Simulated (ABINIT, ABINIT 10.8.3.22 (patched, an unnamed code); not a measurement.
# Converging GW for SiC (F-43m) in ABINIT

What does each rung of G0W0 on SiC (F-43m) cost, and what does it buy?

Program: ABINIT 10.8.3.22 (patched build). Level of theory: PBE and many-body steps on it, plane waves. Results are calculated unless marked as measured.

This is a report of a sequence of runs, with most program output left out.

## Step 1: Starting point

It takes space group F-43m (No. 216, cubic). The conventional cell has a = 4.358 Å, b = 4.358 Å, c = 4.358 Å, α = 90.00°, β = 90.00°, γ = 90.00°. Si has 4 C at 1.89 Å nearest. C has 4 Si at 1.89 Å nearest. Farther neighbours are not listed.

The cell and positions come from the Crystallography Open Database and are kept as given unless a step says otherwise.

## Step 2: Empty states on the mesh, 6×6×6 mesh, 71 bands

This step: ABINIT 10.8.3.22 (patched build); DFT, PBE, plane waves, norm-conserving pseudopotentials.

The sums over transitions need many empty states on a uniform mesh; this step solves for them.

run.abi

```
acell 3*1.0 Angstrom
rprim 
  -0.000000000000 2.179000000000 2.179000000000
  2.179000000000 -0.000000000000 2.179000000000
  2.179000000000 2.179000000000 -0.000000000000
ntypat 2
znucl 14 6
natom 2
typat 1 2
xred 
  0.000000000000 0.000000000000 0.000000000000
  0.250000000000 0.250000000000 0.250000000000
pp_dirpath "pseudos"
pseudos "Si.upf, C.upf"
ecut 37
ngkpt 6 6 6
nshiftk 1
shiftk 0 0 0
kptopt 1
chksymbreak 0
iscf -2
irdden 1
istwfk *1
nband 71
nbdbuf 6
tolwfr 1e-09
nstep 60
prtvol 0
indata_prefix "in"
outdata_prefix "out"
tmpdata_prefix "tmp"
```

On the command line:

```bash
> abinit run.abi > log
```

The job ended after 24 s (1 MPI rank of Arm Neoverse V2, shared host; peak memory 0.08 GiB).

Numbers from this step:

```
gap                                                           : 1.361 eV
k of the valence top                                          : 0, 0, 0
k of the conduction bottom                                    : 0.5, 0.5, 0
least direct gap                                              : 4.553 eV
k points computed                                             : 16
lowest point of the top converged band, above the valence top : 102.0770 eV
```

On this mesh the gap is 1.361 eV.

The density comes from a self-consistent run that is not shown.

## Step 3: Screening, 6×6×6 mesh, 12 bands, screening to 76.2 eV

The RPA dielectric matrix is built and inverted for each q.

This step: RPA screening on PBE, plane waves, norm-conserving pseudopotentials.

run.abi: that of step 2 with these lines changed.

```diff
@@ -20,10 +20,11 @@
 chksymbreak 0
-iscf -2
-irdden 1
 istwfk *1
-nband 71
-nbdbuf 6
-tolwfr 1e-09
-nstep 60
-prtvol 0
+occopt 1
+irdwfk 1
+optdriver 3
+nband 12
+ecuteps 2.8
+inclvkb 2
+awtr 1
+symchi 1
 indata_prefix "in"
```

On the command line:

```bash
> abinit run.abi > log
```

The job ended after 4.5 s (1 MPI rank; peak memory 0.1 GiB).

Numbers from this step:

| Quantity | Value |
| --- | --- |
| ε∞ with local fields, on this mesh, along the program's q direction | 7.214 |
| the same without local fields | 7.699 |
| plasma frequency | 23.09 eV |
| plane waves in the screening matrix | 27 |

Local fields lower ε∞ by 6 %.

## Step 4: 12 bands, 76.2 eV

The self-energy is evaluated for the states that the input lists, and the levels follow from it, in one-shot runs by the linearised quasiparticle equation.

This step: G0W0 on PBE, plane waves, norm-conserving pseudopotentials.

run.abi: that of step 3 with these lines changed.

```diff
@@ -23,8 +23,17 @@
 irdwfk 1
-optdriver 3
+optdriver 4
 nband 12
+gwcalctyp 0
+ecutsigx 37
+symsigma 1
+nkptgw 2
+kptgw 
+  0.0000000000 0.0000000000 0.0000000000
+  0.5000000000 0.5000000000 0.0000000000
+bdgw 
+  2 8
+  3 6
 ecuteps 2.8
-inclvkb 2
-awtr 1
-symchi 1
+irdscr 1
+ppmodel 1
 indata_prefix "in"
```

On the command line:

```bash
> abinit run.abi > log
```

Run time: 2 s. Hardware: 1 MPI rank; peak memory 0.13 GiB.

Numbers from this step:

* G0W0 gap on the points computed: 1.812 eV
* starting gap on the mesh: 1.361 eV
* k of the valence top: 0, 0, 0
* k of the conduction bottom: 0.5, 0.5, 0
* Z at the valence top: 0.806
* Z at the conduction bottom: 0.83
* least direct G0W0 gap on the computed points: 5.534 eV

The gap on the mesh goes from 1.36 eV to 1.81 eV, a correction of +0.45 eV.

## Step 5: Screening, 6×6×6 mesh, 29 bands, screening to 141.5 eV

This step: RPA screening on PBE, plane waves, norm-conserving pseudopotentials.

run.abi: that of step 4 with these lines changed.

```diff
@@ -23,17 +23,8 @@
 irdwfk 1
-optdriver 4
-nband 12
-gwcalctyp 0
-ecutsigx 37
-symsigma 1
-nkptgw 2
-kptgw 
-  0.0000000000 0.0000000000 0.0000000000
-  0.5000000000 0.5000000000 0.0000000000
-bdgw 
-  2 8
-  3 6
-ecuteps 2.8
-irdscr 1
-ppmodel 1
+optdriver 3
+nband 29
+ecuteps 5.2
+inclvkb 2
+awtr 1
+symchi 1
 indata_prefix "in"
```

On the command line:

```bash
> abinit run.abi > log
```

The job ended after 20 s (1 MPI rank; peak memory 0.18 GiB).

This step gave:

* ε∞ with local fields, on this mesh, along the program's q direction: 7.086
* the same without local fields: 7.740
* plasma frequency: 23.09 eV
* plane waves in the screening matrix: 65

## Step 6: 29 bands, 141.5 eV

This step: G0W0 on PBE, plane waves, norm-conserving pseudopotentials.

run.abi: that of step 5 with these lines changed.

```diff
@@ -23,8 +23,17 @@
 irdwfk 1
-optdriver 3
+optdriver 4
 nband 29
+gwcalctyp 0
+ecutsigx 37
+symsigma 1
+nkptgw 2
+kptgw 
+  0.0000000000 0.0000000000 0.0000000000
+  0.5000000000 0.5000000000 0.0000000000
+bdgw 
+  2 8
+  3 6
 ecuteps 5.2
-inclvkb 2
-awtr 1
-symchi 1
+irdscr 1
+ppmodel 1
 indata_prefix "in"
```

On the command line:

```bash
> abinit run.abi > log
```

Run time: 3.6 s. Hardware: 1 MPI rank; peak memory 0.18 GiB.

Numbers from this step:

- G0W0 gap on the points computed: 1.902 eV
- starting gap on the mesh: 1.361 eV
- k of the valence top: 0, 0, 0
- k of the conduction bottom: 0.5, 0.5, 0
- Z at the valence top: 0.797
- Z at the conduction bottom: 0.822
- least direct G0W0 gap on the computed points: 5.5 eV

Against G0W0 in ABINIT (6×6×6 mesh, 12 bands, screening to 76.2 eV, Godby-Needs plasmon pole), the gap moves by +0.090 eV.

## Step 7: Screening, 6×6×6 mesh, 65 bands, screening to 217.7 eV

This step: RPA screening on PBE, plane waves, norm-conserving pseudopotentials.

run.abi: that of step 6 with these lines changed.

```diff
@@ -23,17 +23,8 @@
 irdwfk 1
-optdriver 4
-nband 29
-gwcalctyp 0
-ecutsigx 37
-symsigma 1
-nkptgw 2
-kptgw 
-  0.0000000000 0.0000000000 0.0000000000
-  0.5000000000 0.5000000000 0.0000000000
-bdgw 
-  2 8
-  3 6
-ecuteps 5.2
-irdscr 1
-ppmodel 1
+optdriver 3
+nband 65
+ecuteps 8
+inclvkb 2
+awtr 1
+symchi 1
 indata_prefix "in"
```

On the command line:

```bash
> abinit run.abi > log
```

It took 62 s on 1 MPI rank; peak memory 0.31 GiB.

Numbers from this step:

| Item | Value |
| --- | --- |
| ε∞ with local fields, on this mesh, along the program's q direction | 7.080 |
| the same without local fields | 7.744 |
| plasma frequency | 23.09 eV |
| plane waves in the screening matrix | 169 |

## Step 8: 65 bands, 217.7 eV

This step: G0W0 on PBE, plane waves, norm-conserving pseudopotentials.

run.abi: that of step 7 with these lines changed.

```diff
@@ -23,8 +23,17 @@
 irdwfk 1
-optdriver 3
+optdriver 4
 nband 65
+gwcalctyp 0
+ecutsigx 37
+symsigma 1
+nkptgw 2
+kptgw 
+  0.0000000000 0.0000000000 0.0000000000
+  0.5000000000 0.5000000000 0.0000000000
+bdgw 
+  2 8
+  3 6
 ecuteps 8
-inclvkb 2
-awtr 1
-symchi 1
+irdscr 1
+ppmodel 1
 indata_prefix "in"
```

On the command line:

```bash
> abinit run.abi > log
```

Run time: 19 s. Hardware: 1 MPI rank; peak memory 0.33 GiB.

Numbers from this step:

* G0W0 gap on the points computed: 2.037 eV
* starting gap on the mesh: 1.361 eV
* k of the valence top: 0, 0, 0
* k of the conduction bottom: 0.5, 0.5, 0
* least direct G0W0 gap on the computed points: 5.563 eV

Against G0W0 in ABINIT (6×6×6 mesh, 29 bands, screening to 141.5 eV, Godby-Needs plasmon pole), the gap moves by +0.135 eV.

## Step 9: Side by side

Times are wall times on 1 MPI rank of Arm Neoverse V2, shared host, good to a factor of about two. A run's time includes the screening step that it read.

```csv
run,mesh,bands,screening cutoff (eV),DFT gap (eV),gap on the mesh (eV),direct (eV),ε∞ used,time
"12 bands, 76.2 eV",6×6×6,12,76.2,1.361,1.812,5.534,7.21,6.5 s
"29 bands, 141.5 eV",6×6×6,29,141.5,1.361,1.902,5.500,7.09,23 s
"65 bands, 217.7 eV",6×6×6,65,217.7,1.361,2.037,5.563,7.08,81 s
```

## Step 10: Summary of results

| Property | Result |
| --- | --- |
| 12 bands, 76.2 eV | 1.812 eV |
| 29 bands, 141.5 eV | 1.902 eV |
| 65 bands, 217.7 eV | 2.037 eV |
| known limits | not at the basis limit |

In words: From the first rung to the last the gap moves by +0.22 eV for 13 times the time. The steps are not yet shrinking, so no limit is drawn. In the G0W0 runs levels were corrected at 2 k points alone, so a gap called «on the mesh» is the least over those, and an edge elsewhere would be missed.

[Paths, hosts, dates, memory and timing lines, banners, echoed tables and standing remarks are left out of the program output.]

[Logs are printed without paths, hosts, clocks, repeated set-up lines and the standing remarks that a program may print on its own settings, such as how far it seeks lower states.]

[Runs of the session that timed out or met a known fault of the program may be left out.]

[Hosts, paths, dates, database ids (printed as entryN), source tags and the programs' standing remarks are cut or masked in the printed files.]

[G0W0 gaps are taken among the corrected bands and points alone; a level outside them can change the order at an edge.]

[Where the unnamed code stands beside ABINIT at settings called matched, ABINIT's density can come from a denser mesh and the files from another edition; pairs whose starting gaps differed by over 0.03 eV were left out, so agreement reads better than it is.]
